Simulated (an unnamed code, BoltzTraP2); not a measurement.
# Carriers in BaC2

How do electrons and holes move in BaC2? Find the band edges, their curvature and the transport coefficients against doping.

Calculated with the unnamed code; DFT PBEsol, scalar-relativistic, plane waves, PAW.

## 1. The structure

Symmetry: R-3m, No. 166, trigonal system. The conventional cell has a = 5.238 Å, b = 5.238 Å, c = 7.458 Å, α = 90.00°, β = 90.00°, γ = 120.00°. Nearest to Ba lie 14 C at 3.08 to 3.56 Å. Nearest to C lie 4 C at 1.27 to 3.26 Å and 7 Ba at 3.08 to 3.56 Å. Farther neighbours are not listed.

As a file:

```cif
data_structure
_symmetry_space_group_name_H-M 'P 1'
_symmetry_Int_Tables_number 1
_cell_length_a 3.9146
_cell_length_b 3.9146
_cell_length_c 3.9146
_cell_angle_alpha 83.977
_cell_angle_beta 83.977
_cell_angle_gamma 83.977
_cell_volume 59.06
loop_
_atom_site_label
_atom_site_type_symbol
_atom_site_fract_x
_atom_site_fract_y
_atom_site_fract_z
_atom_site_occupancy
Ba1 Ba 0.00000 0.00000 0.00000 1
C2 C 0.58494 0.58494 0.58494 1
C3 C 0.41506 0.41506 0.41506 1
```

## 2. A first look on a coarse mesh

A coarse mesh with broad smearing shows cheaply whether there is a gap and how far the cell is from rest. The later settings follow from it.

File input.yaml:

```yaml
crystal:
  lattice:
    - [2.618817, 1.511975, 2.485953]
    - [-2.618817, 1.511975, 2.485953]
    - [0.0, -3.02395, 2.485953]
  atoms:
    - { symbol: Ba, position: [1.0, 0.0, 0.0] }
    - { symbol: C, position: [0.584937, 0.584937, 0.584937] }
    - { symbol: C, position: [0.415063, 0.415063, 0.415063] }
kpoints:
  mp_grid: { grid: [6, 6, 6] }
hamiltonian:
  xc: pbesol
scf:
  occupations: { method: gaussian, width: 0.1 }
output:
  forces: true
  stress: true
  eigenvalues: true
```

Command:

```
$ dft run input.yaml --threads 2 --pin off --max-ram 5120MiB --backend cpu --events-out ev --progress --plain --runs-dir out
```

Numbers of over 12 decimals in the logs are rounded to 6 here.

Log:

```text
Engine: dft, aarch64-unknown-linux-gnu
Pseudopotentials: kind: paw
Pseudopotential: Ba, paw, valence charge 10, recommended cutoff 420 eV (normal), Ba.paw
Pseudopotential: C, paw, valence charge 4, recommended cutoff 420 eV (normal), C.paw
Functional definition: PBEsol
  exchange = pbesol_x
  correlation = pbesol_c
Crystal: 3 atoms, lattice volume = 59.060 Å³
Basis set: ecut = 420 eV, 1161 PW (Γ), exchange–correlation on 54×54×54 points (8 copies of the dense FFT grid, shifted against one another)
Bands: 13, of which v1, the nominal top of the filled ones, is band 9 counted from 1 (8 counted from 0)
Symmetry: 12 space group operations
Space group: R-3m (ITA 166), of the structure as read, at distance tolerance 3.9e-5 Å
k-points: 32 of 216
Non-local potential: Ba, projectors of the file, l = 0: 3, l = 1: 2, l = 2: 2, l = 3: 2
Non-local potential: C, projectors of the file, l = 0: 2, l = 1: 2, l = 2: 1
PAW form: soft (Blöchl's): semilocal exchange-correlation on the pseudo side does not see the compensation charge
PAW frozen core: Ba, regenerated for the run's functional, and the local potential with it (the file was generated under x = pbe(κ = 0.804, μ = 0.219515), c = pbe(β = 0.066725))
PAW frozen core: C, regenerated for the run's functional, and the local potential with it (the file was generated under x = pbe(κ = 0.804, μ = 0.219515), c = pbe(β = 0.066725))
PAW one-centre angular grid: Ba, 194 points (default); XC on 64 Gauss nodes
PAW one-centre angular grid: C, 110 points (default); XC on 64 Gauss nodes
Initial density: superposition of atomic densities (neutral atoms: chi_scale 0, normalization atom), corrected by the library's trained network
Initial wavefunctions: pseudopotential atomic-orbital guess
Functional: x = pbesol(κ = 0.804, μ = 0.123457), c = pbesol(β = 0.046)
SCF iter   1: F=—  HF=-6355.398780 eV  |F-HF|=—  |Δ(HF+E_count)|=         —  Δρ=5.11e-3  dr2=1.48e-2  ethr=1.77e-3  ⟨swp⟩=7.6  Hψ=3226  notcnv=0
preconditioner: auto → none  [insulator: Δε(μ)=1.266 eV  Ē_g=11.504 eV  σ=0.100 eV  W_gap=1.00  n_scr=12 (ndim 8)  ℏωp=19.3 eV  f_vac=0.000  D(μ)=0.00/eV (n_scr^D=0)  ε∞_Penn≈3.8]
SCF iter   2: F=—  HF=-6355.395891 eV  |F-HF|=—  |Δ(HF+E_count)|=   2.89e-3  Δρ=1.66e-3  dr2=1.38e-3  ethr=8.23e-5  ⟨swp⟩=2.2  Hψ=819  notcnv=0
SCF iter   3: F=—  HF=-6355.396262 eV  |F-HF|=—  |Δ(HF+E_count)|=   3.72e-4  Δρ=3.00e-4  dr2=2.67e-5  ethr=7.69e-6  ⟨swp⟩=2.1  Hψ=561  notcnv=0
SCF iter   4: F=—  HF=-6355.396318 eV  |F-HF|=—  |Δ(HF+E_count)|=   5.56e-5  Δρ=8.99e-5  dr2=8.35e-6  ethr=1.48e-7  ⟨swp⟩=2.6  Hψ=745  notcnv=0
iter 5 did not close the SCF: its close was put off for the readings that it lacked (scf_convergence_deferred on its scf_iter line)
SCF iter   5: F=-6355.396316 eV  HF=-6355.396316 eV  |F-HF|=2.76e-8  |Δ(HF+E_count)|=   2.53e-6  Δρ=1.04e-5  dr2=5.76e-8  ethr=4.64e-8  ⟨swp⟩=2.0  Hψ=544  notcnv=0
SCF iter   6: F=-6355.396316 eV  HF=-6355.396316 eV  |F-HF|=3.99e-8  |Δ(HF+E_count)|=   3.36e-9  Δρ=6.85e-6  dr2=5.21e-8  ethr=3.20e-10  ⟨swp⟩=3.7  Hψ=2202  notcnv=0
SCF 1 converged in 6 iterations: F = -6355.396316 eV  dr2 = 5.21e-8
  greatest PAW one-centre occupation: 0.955 electrons in one spin orbital (limit 2), on the Ba atom at site 0 (counted from 0), in its partial waves of l = 0
SCF converged after 6 iterations
Free energy (F): -6355.396316 eV
Harris-Foulkes:  -6355.396316 eV  (|F-HF|=3.99e-8)
Internal energy: -6355.396316 eV  (E = F + TS)
E sigma→0 (E₀):  -6355.396316 eV
Fermi energy:    7.483826 eV
--- Per-component energies (eV) ---
  E_band       = -42.385274
  E_kinetic    = 338.831843
  E_local      = -463.390103  (includes V_loc(G=0)·N_el)
  E_nonlocal   = 114.151948
  E_hartree    = 134.223632
  E_xc         = -260.125872
  E_vxc        = -251.297622  (∫ρ·V_xc dr)
  E_paw        = -5330.064908  (= ΣΔE_a)
  E_vpaw       = -49.131138  (= ΣTr[D̂ρ^β])
  E_aug_tail   = 0.000012  (compensation charges beyond the density's cutoff)
  E_ewald      = -889.216501
  E_core_change = 0.193634  (= ΣΔE_core)
  E_smearing   = -0.000000  (= −TS)
  E_closure    = -0.000000  (closes the sum)
  Σ components = -6355.396316   (vs F -6355.396316, Δ=0.00e0)
--- Forces (eV/Å), atoms counted from 1 ---
  atom   1  Ba     0.00000000    -0.00000000     0.00000000
  atom   2  C      0.00000000     0.00000000     0.06331466
  atom   3  C      0.00000000    -0.00000000    -0.06331466
  max |Σ_I F_I| component: 7.40e-17 eV/Å
--- Stress (GPa, compression-positive) ---
       -3.281195      -0.000000       0.000000
       -0.000000      -3.281195      -0.000000
        0.000000      -0.000000      -2.988831
  P = ⅓ Tr σ = -3.1837 GPa (-31.837 kbar)
--- Band table (eV; the first three rows and the last of 32) ---
  k-point 0: bands = [... 5 lower, 4.2809, 4.7168, 5.9426, 5.9426, 8.1656, 8.1656, 12.0664, 12.0664]
  k-point 1: bands = [... 5 lower, 3.7228, 4.9222, 5.8162, 5.9147, 8.3977, 9.0374, 11.8439, 12.3354]
  k-point 2: bands = [... 5 lower, 2.9976, 4.9511, 5.5686, 6.0193, 9.0424, 10.8707, 11.2236, 12.6621]
  k-point 31: bands = [... 5 lower, 2.0241, 3.8274, 3.8274, 6.8071, 13.1516, 13.1516, 13.7967, 13.7967]
```

It took 1.4 s on 2 threads of Arm Neoverse V2, shared host; peak memory 0.31 GiB; 2.2 s of CPU time.

In the SCF lines HF is the Harris–Foulkes energy and dr2 the Hartree energy of the density residual, in eV; the loop may stop once dr2 is under the threshold and the program's other checks hold. Hψ counts applications of the Hamiltonian.

This step gave:

| Quantity | Value |
| --- | --- |
| free energy | -6355.3963 eV |
| pressure | -3.184 GPa |
| energy per atom | -2118.4654 eV |
| volume per atom | 19.69 Å³ |
| VBM k | -0.5, -0.5, -0.5 |
| CBM k | 0, 0, 0 |
| gap on the ground-state mesh | 1.358 eV |
| direct gap on the ground-state mesh | 2.223 eV |

Force by atom:

| atom | x (eV/Å) | y (eV/Å) | z (eV/Å) | size |
| --- | --- | --- | --- | --- |
| Ba1 | 0.0000 | 0.0000 | 0.0000 | 0.0000 |
| C2 | 0.0000 | 0.0000 | 0.0633 | 0.0633 |
| C3 | 0.0000 | 0.0000 | -0.0633 | 0.0633 |

The cell starts stretched (-3.2 GPa), and the mesh shows a gap of 1.36 eV.

## 3. Relaxation

Gaps and masses hang on the geometry, which is therefore relaxed at this level first.

input.yaml, the sections that differ from step 2:

```yaml
kpoints:
  mp_grid: { grid: [9, 9, 9] }
scf:
  occupations: { method: gaussian, width: 0.02 }
output:
  forces: true
  stress: true
  eigenvalues: true
  write_density: true
  write_potential: true
  elf: true
  volumetric_format: npy
relax:
  adjacent_minimum: "off"
  f_tol: 0.005
  max_steps: 80
  cell: { stress_tol: 0.05 }
# crystal, hamiltonian: as in step 2
```

Log:

```text
[...]
Crystal: 3 atoms, lattice volume = 59.060 Å³
Basis set: ecut = 420 eV, 1161 PW (Γ), exchange–correlation on 54×54×54 points (8 copies of the dense FFT grid, shifted against one another)
Bands: 13, of which v1, the nominal top of the filled ones, is band 9 counted from 1 (8 counted from 0)
Symmetry: 12 space group operations
[...]
k-points: 85 of 729
[...]
SCF iter   1: F=—  HF=-6355.398769 eV  |F-HF|=—  |Δ(HF+E_count)|=         —  Δρ=5.11e-3  dr2=1.49e-2  ethr=1.77e-3  ⟨swp⟩=8.9  Hψ=9291  notcnv=0
[...]
SCF iter   6: F=-6355.396355 eV  HF=-6355.396356 eV  |F-HF|=1.84e-8  |Δ(HF+E_count)|=   3.56e-9  Δρ=4.84e-6  dr2=2.56e-8  ethr=3.62e-10  ⟨swp⟩=6.8  Hψ=7457  notcnv=0
SCF 1 converged in 6 iterations: F = -6355.396355 eV  dr2 = 2.56e-8
[...]
relax step   1: F+E_penalty+E_count = -6355.39635549 eV  Δ(F+E_penalty+E_count) = +0.000e0 eV  max|allowed force component| = 6.393e-2 eV/Å  Δτ_max = 0.0000 Å  P = -3.185 GPa  Ω = 59.060 Å³  (6 SCF iters, dr2 threshold 1.00e-7 eV, accepted)
Crystal: 3 atoms, lattice volume = 50.902 Å³
Basis set: ecut = 420 eV, 1003 PW (Γ), exchange–correlation on 54×54×54 points (8 copies of the dense FFT grid, shifted against one another)
[...]
iter 1 solved again at ethr=2.27e-4 eV; its pass at ethr=3.10e-3 eV (dr2=4.08e-2 eV) is discarded
[...]
SCF iter   6: F=-6355.380866 eV  HF=-6355.380866 eV  |F-HF|=1.92e-10  |Δ(HF+E_count)|=   3.26e-8  Δρ=1.27e-6  dr2=5.46e-10  ethr=4.16e-10  ⟨swp⟩=6.9  Hψ=7700  notcnv=0
SCF 2 converged in 6 iterations: F = -6355.380866 eV  dr2 = 5.46e-10
relax step   2: F+E_penalty+E_count = -6355.38086648 eV  Δ(F+E_penalty+E_count) = +1.549e-2 eV  max|allowed force component| = 2.679e-1 eV/Å  Δτ_max = 0.0300 Å  P = +5.022 GPa  Ω = 50.902 Å³  energy of the carried Pulay correction = +9.370e-3 eV  (6 SCF iters, dr2 threshold 3.00e-7 eV, rejected (line search))
Crystal: 3 atoms, lattice volume = 55.527 Å³
Basis set: ecut = 420 eV, 1095 PW (Γ), exchange–correlation on 54×54×54 points (8 copies of the dense FFT grid, shifted against one another)
[...]
SCF iter   7: F=-6355.443200 eV  HF=-6355.443200 eV  |F-HF|=1.18e-11  |Δ(HF+E_count)|=  2.13e-10  Δρ=1.84e-7  dr2=1.11e-11  ethr=1.00e-12  ⟨swp⟩=7.3  Hψ=6365  notcnv=0
SCF 3 converged in 7 iterations: F = -6355.443200 eV  dr2 = 1.11e-11
relax step   3: F+E_penalty+E_count = -6355.44320048 eV  Δ(F+E_penalty+E_count) = -4.684e-2 eV  max|allowed force component| = 7.255e-2 eV/Å  Δτ_max = 0.0083 Å  P = -0.526 GPa  Ω = 55.527 Å³  energy of the carried Pulay correction = +3.893e-3 eV  (7 SCF iters, accepted)
[...]
relax step   4: F+E_penalty+E_count = -6355.44480946 eV  Δ(F+E_penalty+E_count) = -1.609e-3 eV  max|allowed force component| = 2.378e-2 eV/Å  Δτ_max = 0.0002 Å  P = +0.052 GPa  Ω = 54.945 Å³  energy of the carried Pulay correction = +4.558e-3 eV  (6 SCF iters, dr2 threshold 3.00e-7 eV, accepted)
[...]
relax step   5: F+E_penalty+E_count = -6355.44477381 eV  Δ(F+E_penalty+E_count) = +3.565e-5 eV  max|allowed force component| = 1.490e-3 eV/Å  Δτ_max = 0.0006 Å  P = +0.010 GPa  Ω = 55.004 Å³  energy of the carried Pulay correction = +4.491e-3 eV  (6 SCF iters, accepted)
[...]
relax step   6: F+E_penalty+E_count = -6355.44154907 eV  Δ(F+E_penalty+E_count) = +3.225e-3 eV  max|allowed force component| = 1.586e-3 eV/Å  Δτ_max = 0.0000 Å  P = -0.077 GPa  Ω = 55.004 Å³  stress off target by 9.77e-2 GPa  SCF on the basis re-selected at this cell (its energy is not comparable with the rows above)  (6 SCF iters)
[...]
relax step   7: F+E_penalty+E_count = -6355.44148345 eV  Δ(F+E_penalty+E_count) = +6.562e-5 eV  max|allowed force component| = 1.650e-1 eV/Å  Δτ_max = 0.0007 Å  P = -0.193 GPa  Ω = 54.920 Å³  energy of the carried Pulay correction = +9.991e-5 eV  (6 SCF iters, rejected (line search))
[...]
relax step   8: F+E_penalty+E_count = -6355.44164462 eV  Δ(F+E_penalty+E_count) = -9.555e-5 eV  max|allowed force component| = 2.949e-4 eV/Å  Δτ_max = 0.0000 Å  P = -0.023 GPa  Ω = 54.943 Å³  energy of the carried Pulay correction = +7.116e-5 eV  (6 SCF iters, accepted)
[...]
SCF iter   1: F=—  HF=-6355.441572 eV  |F-HF|=—  |Δ(HF+E_count)|=         —  Δρ=3.89e-6  dr2=3.31e-9  ethr=7.55e-7  ⟨swp⟩=2.9  Hψ=12023  notcnv=0
eigensolver tolerance schedule: the retry pair's looser diagonalisation over-reported the residual by 41031.82 of it (diagonalisation noise at an unbounded share of the residual, at the tolerance the schedule requests for it); recorded, not acted on — ethr = c·dr2/N_el stays at c = 1.0e-1
[...]
SCF iter   2: F=—  HF=-6355.441574 eV  |F-HF|=—  |Δ(HF+E_count)|=   2.07e-6  Δρ=2.60e-6  dr2=3.67e-9  ethr=1.84e-11  ⟨swp⟩=3.8  Hψ=2771  notcnv=0
[...]
SCF iter   9: F=-6355.441574 eV  HF=-6355.441574 eV  |F-HF|=1.82e-12  |Δ(HF+E_count)|=  1.82e-12  Δρ=9.95e-10  dr2=6.62e-16  ethr=1.00e-12  ⟨swp⟩=3.2  Hψ=3729  notcnv=0
SCF 9 converged in 9 iterations: F = -6355.441574 eV  dr2 = 6.62e-16
relax step   9: F+E_penalty+E_count = -6355.44157377 eV  Δ(F+E_penalty+E_count) = +7.085e-5 eV  max|allowed force component| = 2.477e-4 eV/Å  Δτ_max = 0.0000 Å  P = -0.024 GPa  Ω = 54.943 Å³  stress off target by 3.43e-2 GPa  SCF on the basis re-selected at this cell (its energy is not comparable with the rows above)  (9 SCF iters)
[...]
SCF converged after 9 iterations
Free energy (F): -6355.441574 eV
[...]
Internal energy: -6355.441574 eV  (E = F + TS)
E sigma→0 (E₀):  -6355.441574 eV
Fermi energy:    8.177177 eV
[...]
--- Forces (eV/Å), atoms counted from 1 ---
  atom   1  Ba     0.00000000     0.00000000     0.00000000
  atom   2  C      0.00000000    -0.00000000    -0.00024770
  atom   3  C      0.00000000     0.00000000     0.00024770
  max |Σ_I F_I| component: 5.42e-20 eV/Å
--- Stress (GPa, compression-positive) ---
       -0.034331      -0.000000      -0.000000
       -0.000000      -0.034331      -0.000000
        0.000000       0.000000      -0.004471
  P = ⅓ Tr σ = -0.0244 GPa (-0.244 kbar)
--- Band table (eV; the first three rows and the last of 85) ---
  k-point 0: bands = [... 5 lower, 5.0978, 5.4354, 6.7463, 6.7463, 8.7853, 8.7853, 12.8632, 12.8632]
  k-point 1: bands = [... 5 lower, 4.7323, 5.5985, 6.6667, 6.7170, 8.8993, 9.2517, 12.7653, 13.0132]
  k-point 2: bands = [... 5 lower, 4.1428, 5.6970, 6.4709, 6.7411, 9.2289, 10.3658, 12.4865, 13.3635]
  k-point 84: bands = [... 5 lower, 2.6263, 4.4166, 4.4998, 7.5687, 13.5357, 14.0434, 14.7052, 15.0948]
--- Relaxed structure (7 steps of the walk, 5 accepted, 2 SCFs on fresh bases) ---
  F+E_penalty+E_count = -6355.44157377 eV   max|allowed force component| = 2.477e-4 eV/Å   (the final SCF, on the basis selected at the relaxed cell)
  cell:  # Å, volume = 54.9432 Å³
    - [2.542510, 1.467919, 2.453568]
    - [-2.542510, 1.467919, 2.453568]
    - [0, -2.935838, 2.453568]
  atoms:
    - { symbol: Ba, position: [1.0, -5.551115123125783e-17, 0.0] }
    - { symbol: C, position: [0.585940, 0.585940, 0.585940] }
    - { symbol: C, position: [0.414060, 0.414060, 0.414060] }
```

The job ended after 20 s (2 threads; peak memory 0.37 GiB).

The steps of the relaxation:

```csv
step,energy less that of the first step (eV),largest force component (eV/Å),pressure (GPa),volume (Å³)
1,0.0000,0.0639,-3.18,59.06
2,0.0155,0.2679,5.02,50.90
3,-0.0468,0.0725,-0.53,55.53
4,-0.0485,0.0238,0.05,54.95
5,-0.0484,0.0015,0.01,55.00
6*,-0.0452,0.0016,-0.08,55.00
7,-0.0451,0.1650,-0.19,54.92
8,-0.0453,0.0003,-0.02,54.94
9*,-0.0452,0.0002,-0.02,54.94
```

Relaxation steps marked * repeat the geometry before them on a plane-wave basis chosen anew for their cell, so energy and pressure can jump there. Relaxation steps 2, 7 were tried and not accepted.

Forces are held to the 12 operations that the run works with; a distortion that breaks them can't arise in this run.

| conventional cell, symmetrised | before | after | change |
| --- | --- | --- | --- |
| a (Å) | 5.238 | 5.085 | -2.9 % |
| b (Å) | 5.238 | 5.085 | -2.9 % |
| c (Å) | 7.458 | 7.361 | -1.3 % |
| volume (Å³/atom) | 19.69 | 18.31 | -7.0 % |

Final coordinates:

```xyz
3
Lattice="2.5425 1.4679 2.4536 -2.5425 1.4679 2.4536 0.0000 -2.9358 2.4536" Properties=species:S:1:pos:R:3 pbc="T T T"
Ba    2.5425    1.4679    2.4536
C     0.0000    0.0000    4.3129
C     0.0000    0.0000    3.0478
```

This step gave:

```yaml
free_energy: -6355.4416 eV
pressure: -0.02438 GPa
energy_per_atom: -2118.4805 eV
volume_per_atom: 18.31 Å³
vbm_k: 0.4444, 0.4444, -0.4444
gap_on_the_ground_state_mesh: 1.217 eV
direct_gap_on_the_ground_state_mesh: 2.039 eV
```

Valence density in the ac plane of the conventional cell at fractional y = 0.000, with atoms of Ba and C within 0.2 Å of it. It is the smooth field of the valence electrons, not physical close to the nuclei.

Ten even steps from '_' (0.0 e/Å³) to '@' (2.5 e/Å³), each cell a mean:
```
::====..______________::++--
++==::________________..--++
::::____________________..::
____________________________
____________________________
....______________________..
++--..__________________::==
##==..________________..--**
##++..________________..--**
@@++..________________..--%%
@@++..________________..--##
##==..________________..--**
**==..__________________::++
--::____________________..::
..__________________________
____________________________
....______________________..
==--..__________________::==
==++--..______________::====
..====..______________::++::
```
Columns run along a (5.1 Å), rows up along c (7.4 Å), edges of the conventional cell, whose origin can differ from the input's. Atoms in or near the plane, at fractional coordinates: Ba at (0.00, 0.00), C at (0.00, 0.59), C at (0.00, 0.41).

Electrostatic potential energy in the ac plane of the conventional cell at fractional y = 0.000, with atoms of Ba and C within 0.2 Å of it. With pseudopotentials it is smooth inside the atoms' cores, unlike the true potential.

Ten even steps from '0' (-41 eV) to '9' (12 eV), each cell a mean:
```
01479999998521
23589999998742
56899999999875
88999999999998
99999999999999
99999999999999
47999999999985
03899999999960
02899999999960
26999999999983
04899999999971
02899999999950
15999999999972
79999999999998
99999999999999
99999999999999
78899999999987
35789999999854
12479999998631
01379999998520
```
Columns run along a (5.1 Å; values clipped at the 3rd and 97th percentile), rows up along c (7.4 Å), edges of the conventional cell, whose origin can differ from the input's. Atoms in or near the plane, at fractional coordinates: Ba at (0.00, 0.00), C at (0.00, 0.59), C at (0.00, 0.41).

ELF in the ac plane of the conventional cell at fractional y = 0.000, with atoms of Ba and C within 0.2 Å of it. It is the smooth field of the valence electrons, not physical close to the nuclei.

Ten even steps from '0' (0.01) to '9' (0.94), each cell a mean:
```
15851011003883
78830011101688
87410011100367
32100011000012
43100001000124
99610011000489
99830011001699
47740001002675
36741000002674
88741000003688
67741000003677
25741000002673
78830011001687
99720011001599
77410011000267
21000011000012
54200011100135
88620011101488
47850011002786
04861001003871
```
Columns run along a (5.1 Å), rows up along c (7.4 Å), edges of the conventional cell, whose origin can differ from the input's. Atoms in or near the plane, at fractional coordinates: Ba at (0.00, 0.00), C at (0.00, 0.59), C at (0.00, 0.41).

## 4. Tighter thresholds

The runs that follow take small differences, which need a base closer to rest than an ordinary relaxation gives.

File input.yaml:

```yaml
crystal:
  lattice:
    - [2.542510341, 1.4679190298, 2.4535676714]
    - [-2.542510341, 1.4679190298, 2.4535676714]
    - [0.0, -2.9358380595, 2.4535676714]
  atoms:
    - { symbol: Ba, position: [1.0, 0.0, 0.0] }
    - { symbol: C, position: [0.5859399432, 0.5859399432, 0.5859399432] }
    - { symbol: C, position: [0.4140600568, 0.4140600568, 0.4140600568] }
kpoints:
  mp_grid: { grid: [9, 9, 9] }
hamiltonian:
  xc: pbesol
scf:
  occupations: { method: fixed }
output:
  forces: true
  stress: true
  eigenvalues: true
relax:
  adjacent_minimum: "off"
  f_tol: 0.001
  max_steps: 60
  cell: { stress_tol: 0.01 }
```

Log:

```text
[...]
Crystal: 3 atoms, lattice volume = 54.943 Å³
Basis set: ecut = 420 eV, 1083 PW (Γ), exchange–correlation on 54×54×54 points (8 copies of the dense FFT grid, shifted against one another)
Bands: 13, of which v1, the nominal top of the filled ones, is band 9 counted from 1 (8 counted from 0)
Symmetry: 12 space group operations
[...]
k-points: 85 of 729
[...]
--- Relaxed structure (3 steps of the walk, 3 accepted, 1 SCFs on fresh bases) ---
[...]
cell:  # Å, volume = 54.9150 Å³
    - [2.541696, 1.467449, 2.453881]
    - [-2.541696, 1.467449, 2.453881]
    - [0, -2.934897, 2.453881]
  atoms:
    - { symbol: Ba, position: [1.0, 5.551115123125783e-17, 0.0] }
    - { symbol: C, position: [0.585928, 0.585928, 0.585928] }
    - { symbol: C, position: [0.414072, 0.414072, 0.414072] }
[key lines of the parts left out:]
SCF converged after 7 iterations
Free energy (F): -6355.441572 eV
Fermi energy:    7.574382 eV
P = ⅓ Tr σ = -0.0011 GPa (-0.011 kbar)
```

It took 7.7 s on 2 threads; peak memory 0.36 GiB; 15 s of CPU time.

Little changed from the start: no atom moved by 0.005 Å and no cell edge by 0.1 %.

This step gave:

| Item | Value |
| --- | --- |
| pressure | -0.001080 GPa |
| gap on the ground-state mesh | 1.216 eV |
| direct gap on the ground-state mesh | 2.038 eV |

[end of part 1 of 4]

[Launcher and loader lines and one remark on files are left out of these logs.]

[Logs are printed without paths, hosts, clocks, repeated set-up lines and the standing remarks that a program may print on its own settings, such as how far it seeks lower states.]

[Hosts, paths, dates, database ids (printed as entryN), source tags and the programs' standing remarks are cut or masked in the printed files.]
